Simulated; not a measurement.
**V_H (0) in a 72-atom cell of MgH2 (P4_2/mnm)**

One charge state (0) of a vacancy in MgH2 (P4_2/mnm), run in a cell of 72 host atoms with 1 H taken out.

Method: plane-wave PAW DFT, PBEsol; relaxation and single points of a defect supercell.

## (1) The starting structure

The cell holds 71 atoms: 24 Mg and 47 H. Its edges and angles: a = 8.954 Å, b = 8.954 Å, c = 9.023 Å, α = 90.0°, β = 90.0°, γ = 90.0°. It derives from MgH2 (space group P4_2/mnm). Nearest the centre at fractional (0.402, 0.598, 0.500): Mg25 at 1.93 Å, Mg67 at 1.95 Å, Mg61 at 1.95 Å, H47 at 2.48 Å, H15 at 2.74 Å, H70 at 2.74 Å, H9 at 2.74 Å, H64 at 2.74 Å.

Coordinates:

```xyz
71
Lattice="8.9544 0.0000 0.0000 0.0000 8.9544 0.0000 0.0000 0.0000 9.0232" Properties=species:S:1:pos:R:3 pbc="T T T"
Mg    2.2386    2.2386    1.5039
Mg    0.0000    0.0000    0.0000
H     3.1141    3.1141    0.0000
H     3.6017    0.8755    1.5039
H     1.3631    1.3631    0.0000
H     0.8755    3.6017    1.5039
Mg    2.2386    2.2386    4.5116
Mg    0.0000    0.0000    3.0077
H     3.1141    3.1141    3.0077
H     3.6017    0.8755    4.5116
H     1.3631    1.3631    3.0077
H     0.8755    3.6017    4.5116
Mg    2.2386    2.2386    7.5194
Mg    0.0000    0.0000    6.0155
H     3.1141    3.1141    6.0155
H     3.6017    0.8755    7.5194
H     1.3631    1.3631    6.0155
H     0.8755    3.6017    7.5194
Mg    2.2386    6.7158    1.5039
Mg    0.0000    4.4772    0.0000
H     3.1141    7.5913    0.0000
H     3.6017    5.3527    1.5039
H     1.3631    5.8403    0.0000
H     0.8755    8.0789    1.5039
Mg    2.2386    6.7158    4.5116
Mg    0.0000    4.4772    3.0077
H     3.1141    7.5913    3.0077
H     1.3631    5.8403    3.0077
H     0.8755    8.0789    4.5116
Mg    2.2386    6.7158    7.5194
Mg    0.0000    4.4772    6.0155
H     3.1141    7.5913    6.0155
H     3.6017    5.3527    7.5194
H     1.3631    5.8403    6.0155
H     0.8755    8.0789    7.5194
Mg    6.7158    2.2386    1.5039
Mg    4.4772    0.0000    0.0000
H     7.5913    3.1141    0.0000
H     8.0789    0.8755    1.5039
H     5.8403    1.3631    0.0000
H     5.3527    3.6017    1.5039
Mg    6.7158    2.2386    4.5116
Mg    4.4772    0.0000    3.0077
H     7.5913    3.1141    3.0077
H     8.0789    0.8755    4.5116
H     5.8403    1.3631    3.0077
H     5.3527    3.6017    4.5116
Mg    6.7158    2.2386    7.5194
Mg    4.4772    0.0000    6.0155
H     7.5913    3.1141    6.0155
H     8.0789    0.8755    7.5194
H     5.8403    1.3631    6.0155
H     5.3527    3.6017    7.5194
Mg    6.7158    6.7158    1.5039
Mg    4.4772    4.4772    0.0000
H     7.5913    7.5913    0.0000
H     8.0789    5.3527    1.5039
H     5.8403    5.8403    0.0000
H     5.3527    8.0789    1.5039
Mg    6.7158    6.7158    4.5116
Mg    4.4772    4.4772    3.0077
H     7.5913    7.5913    3.0077
H     8.0789    5.3527    4.5116
H     5.8403    5.8403    3.0077
H     5.3527    8.0789    4.5116
Mg    6.7158    6.7158    7.5194
Mg    4.4772    4.4772    6.0155
H     7.5913    7.5913    6.0155
H     8.0789    5.3527    7.5194
H     5.8403    5.8403    6.0155
H     5.3527    8.0789    7.5194
```

The host's dielectric constants go in as inputs: (4.16, 4.16, 4.21) for the electrons alone, (11.89, 11.89, 8.50) with the ions, from a response run on this crystal (DFPT, PBEsol) at that run's own cell.

The cell's shortest repeat is 9.0 Å.

Spin is on, and the cell's moment is fixed at 1 μB.

## (2) Relaxing the atoms, PBEsol

Each atom starts 0.05 Å or so off its site in a random direction: a symmetric start keeps its symmetry, and would miss off-centre moves and Jahn–Teller distortions. Forces are taken at one point at (¼, ¼, ¼). The electron count is odd, so at least one spin is unpaired; this run locks the moment at 1 μB.

Contents of q0_M1.relax/input.yaml:

```yaml
crystal:
  lattice:
    - [4.47718515, 0.0, 0.0]
    - [0.0, 4.47718515, 0.0]
    - [0.0, 0.0, 3.0077407]
  atoms:
    - { symbol: Mg, position: [0.5, 0.5, 0.5] }
    - { symbol: Mg, position: [0.0, 0.0, 0.0] }
    - { symbol: H, position: [0.69554375, 0.69554375, 0.0] }
    - { symbol: H, position: [0.80445625, 0.19554375, 0.5] }
    - { symbol: H, position: [0.30445625, 0.30445625, 0.0] }
    - { symbol: H, position: [0.19554375, 0.80445625, 0.5] }
  supercell: [2, 2, 3]
  defects: [{ vacancy: 27 }]
basis:
  ecutwfc: 420
  xc_grid: 2
hamiltonian:
  xc: pbesol
kpoints:
  mp_grid: { grid: [1, 1, 1], shift: [0.25, 0.25, 0.25] }
magnetization:
  spin_polarized: true
  initial_magnetization: 1
  spin_locking: { lock_magnetization: hard }
scf:
  occupations: { method: fixed }
  max_iter: 80
output:
  forces: true
  charged_corrections: { epsilon: [4.16, 4.16, 4.21], static_epsilon: [11.89, 11.89, 8.5] }
relax:
  f_tol: 0.02
  max_steps: 80
  random_displacement: { amplitude: 0.05, seed: 7335 }
checkpoint:
  write: "../q0_M1.relax.run"
  compress: false
  write_wavefunctions: true
  write_every: 100000
```

Launch:

```console
$ dft run input.yaml --threads 4 --pin off --max-ram 7536MiB --backend cpu --events-out ev --progress --plain --runs-dir out
```

Numbers of over 12 decimals in the logs are rounded to 6 here.

The program printed:

```text
[... repeated set-up lines and file paths are left out, and long positions are rounded to six places ...]
Engine: dft, aarch64-unknown-linux-gnu
Pseudopotentials: kind: paw
Pseudopotential: Mg, paw, valence charge 10, recommended cutoff 420 eV (normal), Mg.paw
Pseudopotential: H, paw, valence charge 1, recommended cutoff 420 eV (normal), H.paw
Functional definition: PBEsol
  exchange = pbesol_x
  correlation = pbesol_c
Crystal: 71 atoms, lattice volume = 723.489 Å³
Basis set: ecut = 420 eV, 14111 PW (Γ), exchange–correlation on 120×120×128 points (8 copies of the dense FFT grid, shifted against one another)
Bands: 215, of which v1, the nominal top of the filled ones, is band 144 counted from 1 (143 counted from 0)
Symmetry: 1 space group operations
k-points: 1
Non-local potential: Mg, projectors of the file, l = 0: 3, l = 1: 2, l = 2: 1
Non-local potential: H, projectors of the file, l = 0: 2, l = 1: 1
PAW form: soft (Blöchl's): semilocal exchange-correlation on the pseudo side does not see the compensation charge
PAW frozen core: Mg, regenerated for the run's functional, and the local potential with it (the file was generated under x = pbe(κ = 0.804, μ = 0.219515), c = pbe(β = 0.066725))
PAW one-centre angular grid: Mg, 110 points (default); XC on 64 Gauss nodes
PAW one-centre angular grid: H, 110 points (default); XC on 64 Gauss nodes
Initial density: superposition of atomic densities (chi_scale 0.1, normalization cell, long waves kept (reshape's long-wave potential 0.02 eV rms))
Starting moments: Σ|m| = 1 μB on 71 of 71 sites
Initial wavefunctions: pseudopotential atomic-orbital guess
Functional: x = pbesol(κ = 0.804, μ = 0.123457), c = pbesol(β = 0.046)
SCF iter   1: F=—  HF=-46650.858431 eV  |F-HF|=—  |Δ(HF+E_count)|=         —  Δρ=3.94e-2 (↑3.92e-2 ↓3.94e-2)  dr2=4.03e1  dr2_m=4.97e-2  M=1.000 μB ∫|m|=1.015 μB  β_m=0.30  ethr=3.10e-3  ⟨swp⟩=4.0  Hψ=1192  notcnv=0  defer=132
preconditioner: auto → Resta (q_TF=auto, 2.339 Å⁻¹)  ε∞=2.5  [insulator: Δε(μ)=0.841 eV  Ē_g=11.143 eV  n_scr=170 (ndim 8)  ℏωp=13.5 eV  f_vac=0.000  ε∞_Penn≈2.5]
spin=Collinear: Resta preconditioning applied to the charge; magnetization (m = ρ↑ − ρ↓) channel mixes plain (no charge-response kernel on spin).
SCF iter   2: F=—  HF=-46642.847307 eV  |F-HF|=—  |Δ(HF+E_count)|=    8.01e0  Δρ=2.64e-2 (↑2.61e-2 ↓2.64e-2)  dr2=1.90e1  dr2_m=2.94e-2  M=1.000 μB ∫|m|=1.014 μB  β_m=0.62  ethr=3.10e-3  ⟨swp⟩=2.5  Hψ=501  notcnv=0  defer=136
SCF iter   3: F=—  HF=-46636.026430 eV  |F-HF|=—  |Δ(HF+E_count)|=    6.82e0  Δρ=2.54e-3 (↑2.54e-3 ↓2.53e-3)  dr2=9.34e-2  dr2_m=6.16e-4  M=1.000 μB ∫|m|=1.030 μB  β_m=0.68  ethr=3.10e-3  ⟨swp⟩=2.5  Hψ=479  notcnv=0  defer=132
SCF iter   4: F=—  HF=-46636.067669 eV  |F-HF|=—  |Δ(HF+E_count)|=   4.12e-2  Δρ=8.83e-4 (↑8.83e-4 ↓8.82e-4)  dr2=9.93e-3  dr2_m=5.50e-5  M=1.000 μB ∫|m|=1.033 μB  β_m=0.79  ethr=3.25e-5  ⟨swp⟩=4.0  Hψ=691  notcnv=0  defer=139
SCF iter   5: F=—  HF=-46636.075264 eV  |F-HF|=—  |Δ(HF+E_count)|=   7.60e-3  Δρ=7.34e-5 (↑7.15e-5 ↓7.34e-5)  dr2=1.15e-4  dr2_m=3.90e-7  M=1.000 μB ∫|m|=1.034 μB  β_m=0.89  ethr=3.46e-6  ⟨swp⟩=2.5  Hψ=398  notcnv=0  defer=139
SCF iter   6: F=—  HF=-46636.075371 eV  |F-HF|=—  |Δ(HF+E_count)|=   1.07e-4  Δρ=1.58e-5 (↑1.47e-5 ↓1.58e-5)  dr2=7.53e-6  dr2_m=8.63e-8  M=1.000 μB ∫|m|=1.034 μB  β_m=0.94  ethr=4.00e-8  ⟨swp⟩=2.0  Hψ=394  notcnv=0  defer=139
SCF iter   7: F=-46636.075377 eV  HF=-46636.075377 eV  |F-HF|=1.26e-7  |Δ(HF+E_count)|=   6.19e-6  Δρ=3.20e-6 (↑3.08e-6 ↓3.20e-6)  dr2=4.81e-7  dr2_m=3.03e-9  M=1.000 μB ∫|m|=1.034 μB  ethr=2.62e-9  ⟨swp⟩=3.5  Hψ=1014  notcnv=0
SCF 1 converged in 7 iterations: F = -46636.075377 eV  dr2 = 4.81e-7
  greatest PAW one-centre occupation: 1.000 electrons in one spin orbital (limit 2), on the Mg atom at site 54 (counted from 0), in its partial waves of l = 0
relax step   1: F+E_penalty+E_count = -46636.07537713 eV  Δ(F+E_penalty+E_count) = +0.000e0 eV  max|allowed force component| = 5.310e-1 eV/Å  Δτ_max = 0.0000 Å  (7 SCF iters, dr2 threshold 1.00e-5 eV, accepted)
[... the SCF cycles and remarks between the steps are left out from here to the last step ...]
relax step   2: F+E_penalty+E_count = -46636.36567662 eV  Δ(F+E_penalty+E_count) = -2.903e-1 eV  max|allowed force component| = 2.868e-1 eV/Å  Δτ_max = 0.1201 Å  (5 SCF iters, dr2 threshold 1.76e-5 eV, accepted)
relax step   3: F+E_penalty+E_count = -46636.49151631 eV  Δ(F+E_penalty+E_count) = -1.258e-1 eV  max|allowed force component| = 1.056e-2 eV/Å  Δτ_max = 0.0582 Å  (5 SCF iters, dr2 threshold 5.14e-6 eV, accepted)
iter 1 solved again at ethr=2.18e-10 eV; its pass at ethr=3.10e-3 eV (dr2=6.25e-7 eV) is discarded
SCF iter   1: F=—  HF=-46636.491516 eV  |F-HF|=—  |Δ(HF+E_count)|=         —  Δρ=4.64e-6 (↑4.43e-6 ↓4.64e-6)  dr2=6.25e-7  dr2_m=5.66e-9  M=1.000 μB ∫|m|=1.035 μB  β_m=0.30  ethr=2.18e-10  ⟨swp⟩=1.0  Hψ=1002  notcnv=0  defer=132
SCF iter   2: F=—  HF=-46636.491516 eV  |F-HF|=—  |Δ(HF+E_count)|=   1.46e-7  Δρ=3.53e-6 (↑3.35e-6 ↓3.53e-6)  dr2=3.77e-7  dr2_m=3.48e-9  M=1.000 μB ∫|m|=1.035 μB  β_m=0.65  ethr=2.18e-10  ⟨swp⟩=1.5  Hψ=299  notcnv=0  defer=132
SCF iter   3: F=-46636.491516 eV  HF=-46636.491516 eV  |F-HF|=2.54e-9  |Δ(HF+E_count)|=   2.61e-7  Δρ=3.87e-7 (↑3.72e-7 ↓3.87e-7)  dr2=4.96e-9  dr2_m=7.46e-11  M=1.000 μB ∫|m|=1.035 μB  ethr=3.48e-11  ⟨swp⟩=2.0  Hψ=1087  notcnv=0
SCF 4 converged in 3 iterations: F = -46636.491516 eV  dr2 = 4.96e-9
relax step   4: F+E_penalty+E_count = -46636.49151642 eV  Δ(F+E_penalty+E_count) = -1.023e-7 eV  max|allowed force component| = 1.054e-2 eV/Å  Δτ_max = 0.0000 Å  (3 SCF iters, accepted)
NSCF: frozen V_eff on 1 k-points
the band table was solved once a step of the walk had ended and its energy, with any forces and stress, was formed, with the checks that follow a solve (2078 applications of the Hamiltonian). They found nothing against the state; [...]
SCF converged after 3 iterations
Magnetization: 1.0000 μB (144.0000 up, 143.0000 down)
Absolute magnetization: 1.0347 μB (∫|ρ↑−ρ↓|, with the PAW one-centre terms)
Spin contamination: 0.0021 ħ² per cell (⟨S²⟩ above its minimum at these occupations)
Per-site moments (μB) at R_I (Å): [(0.000961492, 0.794837), (0.000443003, 0.794217), (0.00057864, 0.796313), [... 68 left out ...]
Free energy (F): -46636.491516 eV
Harris-Foulkes:  -46636.491516 eV  (|F-HF|=2.54e-9)
Internal energy: -46636.491516 eV  (E = F + TS)
E sigma→0 (E₀):  -46636.491516 eV
Fermi energy:    4.132858 (↑ 4.132858, ↓ 1.931167) eV
--- Per-component energies (eV) ---
  E_band       = -8954.455832
  E_kinetic    = 2468.329269
  E_local      = -41240.873382  (includes V_loc(G=0)·N_el)
  E_nonlocal   = 2364.742341
  E_hartree    = 14779.438638
  E_xc         = -1111.653689
  E_vxc        = -1444.790752  (∫ρ·V_xc dr)
  E_paw        = -6766.374023  (= ΣΔE_a)
  E_vpaw       = -660.679602  (= ΣTr[D̂ρ^β])
  E_aug_tail   = -0.060399  (compensation charges beyond the density's cutoff)
  E_ewald      = -17131.452966
  E_core_change = 1.412694  (= ΣΔE_core)
  E_smearing   = -0.000000  (= −TS)
  E_closure    = -0.000000  (closes the sum)
  Σ components = -46636.491516   (vs F -46636.491516, Δ=0.00e0)
--- Forces (eV/Å), atoms counted from 1 ---
  atom   1  Mg    -0.00022444    -0.00737448     0.00288890
  atom   2  Mg     0.00463388     0.00006403     0.00007815
  [... 6 atoms left out ...]
  atom   9  H      0.00308430     0.00493721    -0.00279047
  [... 5 atoms left out ...]
  atom  15  H      0.00069769     0.00106087     0.00013147
  [... 9 atoms left out ...]
  atom  25  Mg    -0.00029360     0.00178604     0.00221299
  [... 2 atoms left out ...]
  atom  28  H      0.00147606    -0.00348656     0.00263636
  [... 3 atoms left out ...]
  atom  32  H      0.00365660     0.00213001    -0.00545559
  [... 1 atom left out ...]
  atom  34  H     -0.00199912    -0.00277708    -0.00366207
  [... 12 atoms left out ...]
  atom  47  H      0.00040372    -0.00288577    -0.00192212
  [... 13 atoms left out ...]
  atom  61  Mg     0.00334098    -0.00326598    -0.00529499
  [... 5 atoms left out ...]
  atom  67  Mg    -0.00283032    -0.00255564     0.00357591
  [... 2 atoms left out ...]
  atom  70  H      0.00041910     0.00637173     0.00113131
  [... 1 atom left out ...]
  max |Σ_I F_I| component: 4.25e-5 eV/Å
--- Band table (eV) ---
  k-point 0 ↑: bands = ["-71.3879", "-71.3553", "-71.3524", "-71.3044", [... 207 left out ...] "12.8582", "12.8718", "12.8904", "13.0017"]
  k-point 0 ↓: bands = ["-71.3692", "-71.3372", "-71.3344", "-71.3016", [... 207 left out ...] "12.8921", "12.9011", "12.9659", "13.0628"]
--- Relaxed structure (4 steps of the walk, 4 accepted, 0 SCFs on fresh bases) ---
  F+E_penalty+E_count = -46636.49151642 eV   max|allowed force component| = 1.054e-2 eV/Å
  atoms:
    - { symbol: Mg, position: [0.249097, 0.250487, 0.167493] }
    - { symbol: Mg, position: [9.500946899257214e-5, -5.1690089250532774e-5, 0.000727] }
    [... 6 atoms left out ...]
    - { symbol: H, position: [0.345722, 0.350400, 0.334059] }
    [... 5 atoms left out ...]
    - { symbol: H, position: [0.346203, 0.350093, 0.668228] }
    [... 9 atoms left out ...]
    - { symbol: Mg, position: [0.251372, 0.749248, 0.500829] }
    [... 2 atoms left out ...]
    - { symbol: H, position: [0.153570, 0.651332, 0.334320] }
    [... 3 atoms left out ...]
    - { symbol: H, position: [0.349457, 0.846502, 0.667538] }
    [... 1 atom left out ...]
    - { symbol: H, position: [0.153766, 0.651118, 0.667158] }
    [... 12 atoms left out ...]
    - { symbol: H, position: [0.595118, 0.405552, 0.501086] }
    [... 13 atoms left out ...]
    - { symbol: Mg, position: [0.499413, 0.500982, 0.332613] }
    [... 5 atoms left out ...]
    - { symbol: Mg, position: [0.499503, 0.500877, 0.669513] }
    [... 2 atoms left out ...]
    - { symbol: H, position: [0.650056, 0.654366, 0.667798] }
    [... 1 atom left out ...]
```

It took 46 s on 4 threads of Arm Neoverse V1, shared host; peak memory 1.8 GiB; 2.9 min of CPU time.

Step by step:

| step | energy less that of the first step (eV) | largest force component (eV/Å) |
| --- | --- | --- |
| 1 | 0.0000 | 0.5310 |
| 2 | -0.2903 | 0.2868 |
| 3 | -0.4161 | 0.0106 |
| 4 | -0.4161 | 0.0105 |

The atoms that moved most (Å, from the sites as typed, ahead of the random displacement, the mean shift of all atoms taken out):

| atom | dx | dy | dz | length |
| --- | --- | --- | --- | --- |
| H47 | -0.022 | 0.024 | 0.001 | 0.032 |
| H32 | 0.017 | -0.017 | 0.000 | 0.024 |
| H9 | -0.016 | 0.018 | -0.002 | 0.024 |
| H27 | 0.018 | -0.015 | 0.003 | 0.024 |
| H34 | 0.016 | -0.016 | -0.004 | 0.023 |
| H70 | -0.017 | 0.013 | 0.002 | 0.022 |
| H12 | -0.019 | -0.009 | -0.001 | 0.021 |
| H15 | -0.012 | 0.015 | 0.006 | 0.020 |

The largest force component ends at 0.0105 eV/Å, within the tolerance of 0.02 eV/Å. The energy fell by 0.42 eV, counted from the randomly displaced start.

Neighbours of the ideal centre at the end:

| atom | distance (Å) |
| --- | --- |
| Mg25 | 1.914 |
| Mg61 | 1.947 |
| Mg67 | 1.962 |
| H47 | 2.438 |
| H9 | 2.721 |
| H27 | 2.724 |
| H28 | 2.724 |
| H64 | 2.728 |
| H34 | 2.730 |
| H32 | 2.733 |
| H70 | 2.734 |
| H15 | 2.734 |

(Part 1 of 2 ends here.)

[Logs are printed without paths, hosts, clocks, repeated set-up lines and the standing remarks that a program may print on its own settings, such as how far it seeks lower states.]

[Hosts, paths, dates, database ids (printed as entryN), source tags and the programs' standing remarks are cut or masked in the printed files.]

[A defect's name tells the site on which it was built; relaxed atoms can leave that site.]

[For some hosts the program warned that the k-mesh of the response run may be too coarse for force constants and the static dielectric constant; such warnings are not shown here.]
